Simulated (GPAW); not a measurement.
## CaS (Oldhamite): optical spectrum from first principles

Wanted: where CaS (Oldhamite) starts to absorb, how strongly, and its refractive index. The cell comes from an older database entry, whose edges can differ from later determinations, mostly by under a per cent.

Program: GPAW 26.7.0. Level of theory: DFT, PBE, plane-wave PAW (GPAW data sets), scalar-relativistic, RPA, optical limit. Results are calculated unless marked as measured.

The database entry behind the starting cell differs from later determinations by our own check (0.1 to 0.3 % short, probably kX units), so it need not match the best structure at ambient conditions.

## (1) Set-up

It takes space group Fm-3m (No. 225, cubic). The conventional cell has a = 5.686 Å, b = 5.686 Å, c = 5.686 Å, α = 90.00°, β = 90.00°, γ = 90.00°. Ca has 6 S at 2.84 Å nearest. S has 6 Ca at 2.84 Å nearest. Farther neighbours and most contacts between anions are not listed.

As a file:

```cif
data_structure
_symmetry_space_group_name_H-M 'P 1'
_symmetry_Int_Tables_number 1
_cell_length_a 4.0206
_cell_length_b 4.0206
_cell_length_c 4.0206
_cell_angle_alpha 60.000
_cell_angle_beta 60.000
_cell_angle_gamma 60.000
_cell_volume 45.96
loop_
_atom_site_label
_atom_site_type_symbol
_atom_site_fract_x
_atom_site_fract_y
_atom_site_fract_z
_atom_site_occupancy
Ca1 Ca 0.00000 0.00000 0.00000 1
S2 S 0.50000 0.50000 0.50000 1
```

## (2) Ground state

The self-consistent density comes first; it also tells whether there is a gap, which decides the occupations and the need for a Drude term.

This step: DFT, PBE, plane-wave PAW (GPAW data sets), scalar-relativistic, ground state (GPAW 26.7.0).

gs.py

```python
from ase import Atoms
from ase.dft.bandgap import bandgap
from gpaw import GPAW, PW, FermiDirac

atoms = Atoms(['Ca', 'S'],
              cell=[[0.000000000000, 2.843000000000, 2.843000000000],
                    [2.843000000000, 0.000000000000, 2.843000000000],
                    [2.843000000000, 2.843000000000, 0.000000000000]],
              scaled_positions=[[0.000000000000, 0.000000000000, 0.000000000000],
                                [0.500000000000, 0.500000000000, 0.500000000000]],
              pbc=[True, True, True])
atoms.calc = GPAW(mode=PW(500), xc='PBE', kpts={'size': (7, 7, 7), 'gamma': True},
                  occupations=FermiDirac(0.05), maxiter=150, txt='gs.txt')
print('energy (eV)', atoms.get_potential_energy())
print('Fermi level (eV)', atoms.calc.get_fermi_level())
print('valence electrons', atoms.calc.get_number_of_electrons())
print('gap (eV)', bandgap(atoms.calc, output=None)[0])
print('direct gap (eV)', bandgap(atoms.calc, direct=True, output=None)[0])
atoms.calc.write('gs.gpw')
```

Command:

```
$ OMP_NUM_THREADS=1 python gs.py
```

nscf.py

```python
from ase.dft.bandgap import bandgap
from gpaw import GPAW, FermiDirac

calc = GPAW('gs.gpw').fixed_density(kpts={'size': (11, 11, 11), 'gamma': True}, nbands=38, convergence={'bands': 32},
                                    occupations=FermiDirac(0.001), txt='nscf.txt')
print('gap (eV)', bandgap(calc, output=None)[0])
print('direct gap (eV)', bandgap(calc, direct=True, output=None)[0])
print('top band over the Fermi level (eV)', min(calc.get_eigenvalues(kpt=k)[31] for k in range(len(calc.get_ibz_k_points()))) - calc.get_fermi_level())
calc.write('full.gpw', mode='all')
```

df.py

```python
from gpaw.response.df import DielectricFunction

df = DielectricFunction('full.gpw', frequencies={'type': 'nonlinear', 'domega0': 0.03, 'omega2': 8},
                        ecut=60,
                        eta=0.15,
                        nbands=32,
                        txt='df.txt')
for direction in ['x']:
    df.get_dielectric_function(xc='RPA', direction=direction, filename=f'df_{direction}.csv')
```

What does the calculation give for the electronic dielectric constant ε∞, mean over x, y and z (RPA); and main peak of Im epsilon, first axis?

At this level (PBE, RPA) CaS has ε∞ = 4.58 and n = 2.16 at 1550 nm, and Im ε peaks at 5.9 eV. On the mesh the gap is 2.40 eV and the least direct gap 3.20 eV, so on this mesh the band edges lie at different points. Local fields change the static value along x from 5.40 to 4.58 (-15 %).

| Item | Value |
| --- | --- |
| electronic dielectric constant ε∞, mean over x, y and z (by symmetry where fewer were run) (RPA) | 4.58 |
| main peak of Im epsilon, first axis | 5.93 eV |
| centre of weight of the strongest loss peak in the window, first axis | 16.8 eV |

Distinct maxima of Im ε, read by a parabola through the highest points, lie at 5.31 eV (5.3), 5.93 eV (6.2), 6.60 eV (5.8) and 7.79 eV (5.9). Excitons and phonon-assisted transitions are missing; PBE gaps are as a rule too small, which pulls the onset down and ε∞ up. The sum runs over mesh points, so small or evenly spaced maxima can still be ripples of the mesh.

Wall times of the underlying runs (GPAW, PBE, CaS, 2 atoms, cutoff 500 eV), all on 1 thread of Arm Neoverse V2, shared host:

| run | k-mesh | local-field cutoff | wall time |
| --- | --- | --- | --- |
| SCF | 7×7×7 | – | 4.7 s |
| states at fixed density | 11×11×11 | – | 46 s |
| dielectric function | 11×11×11 | 60 eV | 7.4 s |

Each time is that of one step. Some steps read the files of earlier runs, which need not all be listed here.

[Machine, clock and banner lines and Python warnings are left out of the logs.]

[Logs are printed without paths, hosts, clocks, repeated set-up lines and the standing remarks that a program may print on its own settings, such as how far it seeks lower states.]

[Hosts, paths, dates, database ids (printed as entryN), source tags and the programs' standing remarks are cut or masked in the printed files.]
